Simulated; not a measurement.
# VF3: parallel and opposed starts

Wanted: the moments of VF3 and the energy of each order that was tried.

Method: PBEsol with U = 3.2 eV on V d; plane-wave spin-polarised DFT, collinear, default PAW files, self-consistent single point.

Most raw output is cut from this account.

### Step 1. Starting point

It takes space group C2/c (No. 15, monoclinic). Conventional cell: a = 8.988 Å, b = 5.201 Å, c = 5.500 Å, α = 90.00°, β = 123.67°, γ = 90.00°. Nearest to V lie 6 F at 1.97 to 1.98 Å. Nearest to F lie 2 V at 1.97 to 1.98 Å. Nearest to F lie 2 V at 1.98 Å. Farther neighbours and most contacts between anions are not listed.

### Step 2. Start 1: ferro ++

A self-consistent run from these starting moments shows which magnetic state they lead to.

All moments start parallel, the simplest order.

File input.yaml:

```yaml
crystal:
  lattice:
    - [4.4941832186, -2.6006144882, 0.0]
    - [4.4941832186, 2.6006144882, 0.0]
    - [-3.0492786242, 0.0, 4.576726552]
  atoms:
    - { symbol: V, position: [0.0, 0.5, 0.5], spin: 2.0 }
    - { symbol: V, position: [0.5, 0.0, 0.0], spin: 2.0 }
    - { symbol: F, position: [0.639458, 0.741376, 0.239415] }
    - { symbol: F, position: [0.126274, 0.873726, 0.75] }
    - { symbol: F, position: [0.258624, 0.360542, 0.260585] }
    - { symbol: F, position: [0.360542, 0.258624, 0.760585] }
    - { symbol: F, position: [0.873726, 0.126274, 0.25] }
    - { symbol: F, position: [0.741376, 0.639458, 0.739415] }
magnetization:
  spin_polarized: true
kpoints:
  mp_grid: { grid: [6, 6, 6] }
hamiltonian:
  xc: pbesol
  hubbard:
    sites: [{ species: V, l: d, u_eff: 3.2 }]
    projectors: ortho-atomic
scf:
  occupations: { method: fermi_dirac, width: 0.1 }
checkpoint:
  write: ground.run
  compress: false
  write_wavefunctions: false
  write_every: 100000
```

Command:

```
$ dft run input.yaml --threads 4 --pin off --max-ram 8192MiB --backend cpu --events-out ev --progress --plain --runs-dir out
```

Elapsed: 2.9 min, on 4 threads of Arm Neoverse V1, shared host; peak memory 2.7 GiB; 12 min of CPU time.

Site moment by atom:

| atom | site moment (μB) |
| --- | --- |
| V1 | 1.56 |
| V2 | 1.56 |
| F3 | 0.00 |
| F4 | 0.00 |
| F5 | 0.00 |
| F6 | 0.00 |
| F7 | 0.00 |
| F8 | 0.00 |

The run ends ferromagnetic, with moments up to 1.56 μB.

### Step 3. Order 2, typed as antiferro +−

Opposed moments come next; the k mesh has the same density, so that energies compare.

The shells start from the occupation matrices of the lowest run so far, in the hope that the orders share one orbital state.

File input.yaml:

```yaml
crystal:
  lattice:
    - [4.4941832186, -2.6006144882, 0.0]
    - [4.4941832186, 2.6006144882, 0.0]
    - [-3.0492786242, 0.0, 4.576726552]
  atoms:
    - { symbol: V, position: [0.0, 0.5, 0.5], spin: 2.0 }
    - { symbol: V, position: [0.5, 0.0, 0.0], spin: -2.0 }
    - { symbol: F, position: [0.639458, 0.741376, 0.239415] }
    - { symbol: F, position: [0.126274, 0.873726, 0.75] }
    - { symbol: F, position: [0.258624, 0.360542, 0.260585] }
    - { symbol: F, position: [0.360542, 0.258624, 0.760585] }
    - { symbol: F, position: [0.873726, 0.126274, 0.25] }
    - { symbol: F, position: [0.741376, 0.639458, 0.739415] }
magnetization:
  spin_polarized: true
kpoints:
  mp_grid: { grid: [6, 6, 6] }
hamiltonian:
  xc: pbesol
  hubbard:
    occupation_matrices:
      a0_more:
        matrix:
          - [0.1406, -0.0564, 0.0782, 0.0426, -0.0948]
          - [-0.0564, 0.559, -0.0276, 0.2033, 0.327]
          - [0.0782, -0.0276, 0.5101, 0.3224, -0.1959]
          - [0.0426, 0.2033, 0.3224, 0.6855, 0.0004]
          - [-0.0948, 0.327, -0.1959, 0.0004, 0.6037]
      a0_less:
        matrix:
          - [0.0803, 0.0004, 0.0011, -0.0021, 0.0041]
          - [0.0004, 0.1328, 0.0015, -0.0257, -0.0424]
          - [0.0011, 0.0015, 0.1344, -0.037, 0.0278]
          - [-0.0021, -0.0257, -0.037, 0.0913, 0.0011]
          - [0.0041, -0.0424, 0.0278, 0.0011, 0.0985]
      a1_more:
        matrix:
          - [0.1406, -0.0564, -0.0782, 0.0426, 0.0948]
          - [-0.0564, 0.559, 0.0276, 0.2033, -0.327]
          - [-0.0782, 0.0276, 0.5101, -0.3224, -0.1959]
          - [0.0426, 0.2033, -0.3224, 0.6855, -0.0004]
          - [0.0948, -0.327, -0.1959, -0.0004, 0.6037]
      a1_less:
        matrix:
          - [0.0803, 0.0004, -0.0011, -0.0021, -0.0041]
          - [0.0004, 0.1328, -0.0015, -0.0257, 0.0424]
          - [-0.0011, -0.0015, 0.1344, 0.037, 0.0278]
          - [-0.0021, -0.0257, 0.037, 0.0913, -0.0011]
          - [-0.0041, 0.0424, 0.0278, -0.0011, 0.0985]
    sites:
      - { site: 0, l: d, u_eff: 3.2, starting_ns: [{ spin: up, occupation_matrix: a0_more }, { spin: down, occupation_matrix: a0_less }] }
      - { site: 1, l: d, u_eff: 3.2, starting_ns: [{ spin: up, occupation_matrix: a1_less }, { spin: down, occupation_matrix: a1_more }] }
    projectors: ortho-atomic
scf:
  occupations: { method: fermi_dirac, width: 0.1 }
  lower_state_search: "off"
checkpoint:
  write: ground.run
  compress: false
  write_wavefunctions: false
  write_every: 100000
output:
  write_density: true
  write_potential: true
  elf: true
  volumetric_format: npy
```

Wall time 38 s (4 threads); peak memory 1.1 GiB.

Site moment by atom:

```
atom  site moment (μB)
  V1              1.54
  V2             -1.54
  F3              0.00
  F4              0.00
  F5              0.00
  F6              0.00
  F7              0.00
  F8              0.00
```

The run ends antiferromagnetic, with moments up to 1.54 μB, 1.68 meV an atom above the first run in free energy.

Spin density in the ab plane of the conventional cell at fractional z = 0.239, with atoms of F within 0.2 Å of it.

Ten even steps from '_' (-0.033 e/Å³) to '@' (0.054 e/Å³), each cell a mean:
```
------------==**==----------====--..::------------
----------------::....----====++==--====----------
----------::..::::__..------==++====++====--------
------------::::--::--====::--==========----------
----------====--::::--####__--======----==--------
--------::##**--::::------==--======::__====------
------==--::==------------==--====----**##--------
--====--::..------------------------==++++--------
--==++====--====--------------------------::..::--
--==++++========--------------------::..::..__::--
----============--------------------::::--::::==++
....--====------==------------------==--::::--++@@
==----====--..::==----------------==%%==::::------
==----====----%%==--------------++__====----------
```
Columns run along a (9.0 Å), rows up along b (5.2 Å), edges of the conventional cell, whose origin can differ from the input's. Atoms in or near the plane, at fractional coordinates: F at (0.19, 0.55), F at (0.69, 0.05), F at (0.31, 0.05), F at (0.81, 0.55), F at (0.00, 0.13), F at (0.50, 0.63).

Valence density in the ab plane of the conventional cell at fractional z = 0.239, with atoms of F within 0.2 Å of it. It is the smooth field of the valence electrons, not physical close to the nuclei.

Values in units of 1e0 e/Å³, 8 rows by 16 columns, each cell a mean:
```
0.2 0.1 0.0 0.2 1.4 1.4 0.2 0.1 0.0 0.2 1.1 1.7 0.4 0.0 0.1 0.2
0.0 0.0 0.1 0.1 0.2 0.2 0.2 0.5 0.5 0.2 0.1 0.1 0.1 0.1 0.0 0.0
0.0 0.1 1.3 2.1 0.5 0.1 0.6 5.3 6.6 0.9 0.1 0.3 1.7 1.6 0.2 0.0
0.0 0.4 5.6 9.0 1.3 0.1 0.4 3.5 4.4 0.6 0.1 0.8 7.2 7.0 0.6 0.0
0.0 0.2 1.1 1.7 0.4 0.0 0.1 0.2 0.2 0.1 0.0 0.2 1.4 1.4 0.2 0.1
0.5 0.2 0.1 0.1 0.1 0.1 0.0 0.0 0.0 0.0 0.1 0.1 0.2 0.2 0.2 0.5
6.6 0.9 0.1 0.3 1.7 1.6 0.2 0.0 0.0 0.1 1.3 2.1 0.5 0.1 0.6 5.3
4.4 0.6 0.1 0.8 7.2 7.0 0.6 0.0 0.0 0.4 5.6 9.0 1.3 0.1 0.4 3.5
```
Columns run along a (9.0 Å), rows up along b (5.2 Å), edges of the conventional cell, whose origin can differ from the input's. Atoms in or near the plane, at fractional coordinates: F at (0.19, 0.55), F at (0.69, 0.05), F at (0.31, 0.05), F at (0.81, 0.55), F at (0.00, 0.13), F at (0.50, 0.63).

ELF in the ab plane of the conventional cell at fractional z = 0.239, with atoms of F within 0.2 Å of it. It is the smooth field of the valence electrons, not physical close to the nuclei.

Ten even steps from '0' (0.00) to '9' (0.82), each cell a mean:
```
7510158997200026999620147
2100014542001002465200002
0000000000146520010000000
0024542001489962002455300
0168997302797883026999720
0279889512798883048889830
0279879611599972049879830
0048998400267630037998510
1013553100012200002553101
5310000000000000000000025
9840013554100013553100279
7961048998510037998510498
8961179899610059989831498
9840279789510048978830389
```
Columns run along a (9.0 Å), rows up along b (5.2 Å), edges of the conventional cell, whose origin can differ from the input's. Atoms in or near the plane, at fractional coordinates: F at (0.19, 0.55), F at (0.69, 0.05), F at (0.31, 0.05), F at (0.81, 0.55), F at (0.00, 0.13), F at (0.50, 0.63).

### Step 4. Run 3 (antiferro q=(0,1/2,1/2) +−−+)

Wavevectors q are in fractions of the reciprocal vectors of the first cell as typed.

To compare like with like, the orbital state of the lowest run so far is carried over.

This order needs a doubled cell of 16 atoms.

File input.yaml:

```yaml
crystal:
  lattice:
    - [4.4941832186, -2.6006144882, 0.0]
    - [8.9883664372, 5.2012289764, 0.0]
    - [1.4449045944, 2.6006144882, 4.576726552]
  atoms:
    - { symbol: V, position: [0.0, 0.0, 0.5], spin: 2.0 }
    - { symbol: V, position: [0.0, 0.5, 0.5], spin: -2.0 }
    - { symbol: V, position: [0.5, 0.0, 0.0], spin: -2.0 }
    - { symbol: V, position: [0.5, 0.5, 0.0], spin: 2.0 }
    - { symbol: F, position: [0.639458, 0.2509805, 0.239415] }
    - { symbol: F, position: [0.639458, 0.7509805, 0.239415] }
    - { symbol: F, position: [0.126274, 0.061863, 0.75] }
    - { symbol: F, position: [0.126274, 0.561863, 0.75] }
    - { symbol: F, position: [0.258624, 0.0499785, 0.260585] }
    - { symbol: F, position: [0.258624, 0.5499785, 0.260585] }
    - { symbol: F, position: [0.360542, 0.7490195, 0.760585] }
    - { symbol: F, position: [0.360542, 0.2490195, 0.760585] }
    - { symbol: F, position: [0.873726, 0.938137, 0.25] }
    - { symbol: F, position: [0.873726, 0.438137, 0.25] }
    - { symbol: F, position: [0.741376, 0.9500215, 0.739415] }
    - { symbol: F, position: [0.741376, 0.4500215, 0.739415] }
magnetization:
  spin_polarized: true
kpoints:
  mp_grid: { grid: [6, 3, 6] }
hamiltonian:
  xc: pbesol
  hubbard:
    occupation_matrices:
      a0_more:
        matrix:
          - [0.1406, -0.0564, 0.0782, 0.0426, -0.0948]
          - [-0.0564, 0.559, -0.0276, 0.2033, 0.327]
          - [0.0782, -0.0276, 0.5101, 0.3224, -0.1959]
          - [0.0426, 0.2033, 0.3224, 0.6855, 0.0004]
          - [-0.0948, 0.327, -0.1959, 0.0004, 0.6037]
      a0_less:
        matrix:
          - [0.0803, 0.0004, 0.0011, -0.0021, 0.0041]
          - [0.0004, 0.1328, 0.0015, -0.0257, -0.0424]
          - [0.0011, 0.0015, 0.1344, -0.037, 0.0278]
          - [-0.0021, -0.0257, -0.037, 0.0913, 0.0011]
          - [0.0041, -0.0424, 0.0278, 0.0011, 0.0985]
      a1_more:
        matrix:
          - [0.1406, -0.0564, -0.0782, 0.0426, 0.0948]
          - [-0.0564, 0.559, 0.0276, 0.2033, -0.327]
          - [-0.0782, 0.0276, 0.5101, -0.3224, -0.1959]
          - [0.0426, 0.2033, -0.3224, 0.6855, -0.0004]
          - [0.0948, -0.327, -0.1959, -0.0004, 0.6037]
      a1_less:
        matrix:
          - [0.0803, 0.0004, -0.0011, -0.0021, -0.0041]
          - [0.0004, 0.1328, -0.0015, -0.0257, 0.0424]
          - [-0.0011, -0.0015, 0.1344, 0.037, 0.0278]
          - [-0.0021, -0.0257, 0.037, 0.0913, -0.0011]
          - [-0.0041, 0.0424, 0.0278, -0.0011, 0.0985]
    sites:
      - { site: 0, l: d, u_eff: 3.2, starting_ns: [{ spin: up, occupation_matrix: a0_more }, { spin: down, occupation_matrix: a0_less }] }
      - { site: 1, l: d, u_eff: 3.2, starting_ns: [{ spin: up, occupation_matrix: a0_less }, { spin: down, occupation_matrix: a0_more }] }
      - { site: 2, l: d, u_eff: 3.2, starting_ns: [{ spin: up, occupation_matrix: a1_less }, { spin: down, occupation_matrix: a1_more }] }
      - { site: 3, l: d, u_eff: 3.2, starting_ns: [{ spin: up, occupation_matrix: a1_more }, { spin: down, occupation_matrix: a1_less }] }
    projectors: ortho-atomic
scf:
  occupations: { method: fermi_dirac, width: 0.1 }
  lower_state_search: "off"
checkpoint:
  write: ground.run
  compress: false
  write_wavefunctions: false
  write_every: 100000
```

Run time: 44 s. Hardware: 4 threads; peak memory 1.9 GiB; 2.9 min of CPU time.

Site moment by atom:

```
atom  site moment (μB)
  V1              1.55
  V2             -1.55
  V3             -1.55
  V4              1.55
  F5              0.00
  F6              0.00
  F7              0.00
  F8              0.00
  F9              0.00
 F10              0.00
 F11              0.00
 F12              0.00
 F13              0.00
 F14              0.00
 F15              0.00
 F16              0.00
```

The run ends antiferromagnetic, with moments up to 1.55 μB, 1.22 meV an atom above the first run in free energy.

### Step 5. Start 4: antiferro q=(1/2,1/2,1/2) +−+−

To compare like with like, the orbital state of the lowest run so far is carried over.

This order needs a doubled cell of 16 atoms.

This run holds the same structure in another cell (a 5.192 → 10.385 Å, b 10.385 → 8.988 Å, α 62.1 → 74.7°, β 90.5 → 62.1°, γ 60.1 → 30.1°).

File input.yaml:

```yaml
crystal:
  lattice:
    - [8.9883664372, -5.2012289764, 0.0]
    - [8.9883664372, 0.0, 0.0]
    - [1.4449045944, -2.6006144882, 4.576726552]
  atoms:
    - { symbol: V, position: [0.5, 0.5, 0.5], spin: 2.0 }
    - { symbol: V, position: [0.0, 0.5, 0.5], spin: -2.0 }
    - { symbol: V, position: [0.25, 0.0, 0.0], spin: 2.0 }
    - { symbol: V, position: [0.75, 0.0, 0.0], spin: -2.0 }
    - { symbol: F, position: [0.8293335, 0.741376, 0.239415] }
    - { symbol: F, position: [0.3293335, 0.741376, 0.239415] }
    - { symbol: F, position: [0.251274, 0.873726, 0.75] }
    - { symbol: F, position: [0.751274, 0.873726, 0.75] }
    - { symbol: F, position: [0.8187485, 0.360542, 0.260585] }
    - { symbol: F, position: [0.3187485, 0.360542, 0.260585] }
    - { symbol: F, position: [0.6706665, 0.258624, 0.760585] }
    - { symbol: F, position: [0.1706665, 0.258624, 0.760585] }
    - { symbol: F, position: [0.248726, 0.126274, 0.25] }
    - { symbol: F, position: [0.748726, 0.126274, 0.25] }
    - { symbol: F, position: [0.6812515, 0.639458, 0.739415] }
    - { symbol: F, position: [0.1812515, 0.639458, 0.739415] }
magnetization:
  spin_polarized: true
kpoints:
  mp_grid: { grid: [3, 6, 6] }
hamiltonian:
  xc: pbesol
  hubbard:
    occupation_matrices:
      a0_more:
        matrix:
          - [0.1406, -0.0564, 0.0782, 0.0426, -0.0948]
          - [-0.0564, 0.559, -0.0276, 0.2033, 0.327]
          - [0.0782, -0.0276, 0.5101, 0.3224, -0.1959]
          - [0.0426, 0.2033, 0.3224, 0.6855, 0.0004]
          - [-0.0948, 0.327, -0.1959, 0.0004, 0.6037]
      a0_less:
        matrix:
          - [0.0803, 0.0004, 0.0011, -0.0021, 0.0041]
          - [0.0004, 0.1328, 0.0015, -0.0257, -0.0424]
          - [0.0011, 0.0015, 0.1344, -0.037, 0.0278]
          - [-0.0021, -0.0257, -0.037, 0.0913, 0.0011]
          - [0.0041, -0.0424, 0.0278, 0.0011, 0.0985]
      a1_more:
        matrix:
          - [0.1406, -0.0564, -0.0782, 0.0426, 0.0948]
          - [-0.0564, 0.559, 0.0276, 0.2033, -0.327]
          - [-0.0782, 0.0276, 0.5101, -0.3224, -0.1959]
          - [0.0426, 0.2033, -0.3224, 0.6855, -0.0004]
          - [0.0948, -0.327, -0.1959, -0.0004, 0.6037]
      a1_less:
        matrix:
          - [0.0803, 0.0004, -0.0011, -0.0021, -0.0041]
          - [0.0004, 0.1328, -0.0015, -0.0257, 0.0424]
          - [-0.0011, -0.0015, 0.1344, 0.037, 0.0278]
          - [-0.0021, -0.0257, 0.037, 0.0913, -0.0011]
          - [-0.0041, 0.0424, 0.0278, -0.0011, 0.0985]
    sites:
      - { site: 0, l: d, u_eff: 3.2, starting_ns: [{ spin: up, occupation_matrix: a0_more }, { spin: down, occupation_matrix: a0_less }] }
      - { site: 1, l: d, u_eff: 3.2, starting_ns: [{ spin: up, occupation_matrix: a0_less }, { spin: down, occupation_matrix: a0_more }] }
      - { site: 2, l: d, u_eff: 3.2, starting_ns: [{ spin: up, occupation_matrix: a1_more }, { spin: down, occupation_matrix: a1_less }] }
      - { site: 3, l: d, u_eff: 3.2, starting_ns: [{ spin: up, occupation_matrix: a1_less }, { spin: down, occupation_matrix: a1_more }] }
    projectors: ortho-atomic
scf:
  occupations: { method: fermi_dirac, width: 0.1 }
  lower_state_search: "off"
checkpoint:
  write: ground.run
  compress: false
  write_wavefunctions: false
  write_every: 100000
```

Run time: 47 s. Hardware: 4 threads; peak memory 1.4 GiB.

The run ends antiferromagnetic, with moments up to 1.55 μB, 0.971 meV an atom above the first run in free energy.

### Step 6. The states side by side

Lowest of the starts tried; no proof of the ground state. Ranking, by row:

| typed order | final state | order kept | energy over the lowest (meV an atom) | energy (meV a magnetic atom) | largest moment (μB) | net moment (μB a cell) | atoms |
| --- | --- | --- | --- | --- | --- | --- | --- |
| ferro ++ | ferromagnetic | yes | 0 | 0 | 1.565 | 4 | 8 |
| antiferro q=(1/2,1/2,1/2) +-+- | antiferromagnetic | yes | 0.971 | 3.882 | 1.552 | 0 | 16 |
| antiferro q=(0,1/2,1/2) +--+ | antiferromagnetic | yes | 1.225 | 4.9 | 1.549 | 0 | 16 |
| antiferro +- | antiferromagnetic | yes | 1.684 | 6.736 | 1.541 | 0 | 8 |

### Step 7. Against a Heisenberg model

Couplings from a run on the lowest state (constrained moments), the nearest shells, then any above a tenth of the largest J:

| pair | distance (Å) | mean J (meV) | range within the shell (meV) |
| --- | --- | --- | --- |
| V–V | 3.75 | 0.979 | 0 |
| V–V | 3.78 | 0.821 | 0 |
| V–V | 5.19 | -0.00809 | 0.0066 |
| V–V | 5.20 | -0.00939 | 0 |
| V–V | 5.46 | -0.00209 | 0 |
| V–V | 5.50 | 0.00205 | 0 |
| V–V | 6.41 | 3.4e-4 | 0 |
| V–V | 6.44 | 1.0e-4 | 0 |

With E = −Σ J e·e over ordered pairs, summed pair by pair out to 11.81 Å, the orders cost (meV a magnetic atom):

```csv
typed order,self-consistent,from the couplings
ferro ++,0.0,0.0
"antiferro q=(1/2,1/2,1/2) +-+-",3.9,5.4
"antiferro q=(0,1/2,1/2) +--+",4.9,7.1
antiferro +-,6.7,10.5
```

### Step 8. Summary of results

```json
{
 "lowest state found": "ferromagnetic (typed ferro ++)",
 "largest site moment in that state": "1.56 μB",
 "net moment a cell in that state": "4 μB",
 "next state": "antiferromagnetic, 3.88 meV a magnetic atom higher"
}
```

What this shows: Of the runs that finished, the ferromagnetic state from the start «ferro ++» lies lowest, with moments up to 1.56 μB, 3.9 meV a magnetic atom below the next, an antiferromagnetic state. The moments on V change by no more than 2 % between the orders, so they keep their size. The couplings rank the orders as the self-consistent runs do; the largest miss is 3.77 meV, on an order at 6.74 meV.

To bear in mind: Only 4 distinct end states were reached, which is no proof of the ground state: further patterns and wavevectors are not in the ranking. The cell is a computed entry of a database, at its computed volume; whether it is the phase that this substance takes at low temperature was not checked, so the results belong to this structure alone.

[Logs and program files are shortened in this print: banners, set-up blocks, solver, clock and traceback lines can be left out without a mark of their own.]

[Logs are printed without paths, hosts, clocks, repeated set-up lines and the standing remarks that a program may print on its own settings, such as how far it seeks lower states.]

[Hosts, paths, dates, database ids (printed as entryN), source tags and the programs' standing remarks are cut or masked in the printed files.]

[Where a cell is said to come from a database of computed structures, the database is the Materials Project.]
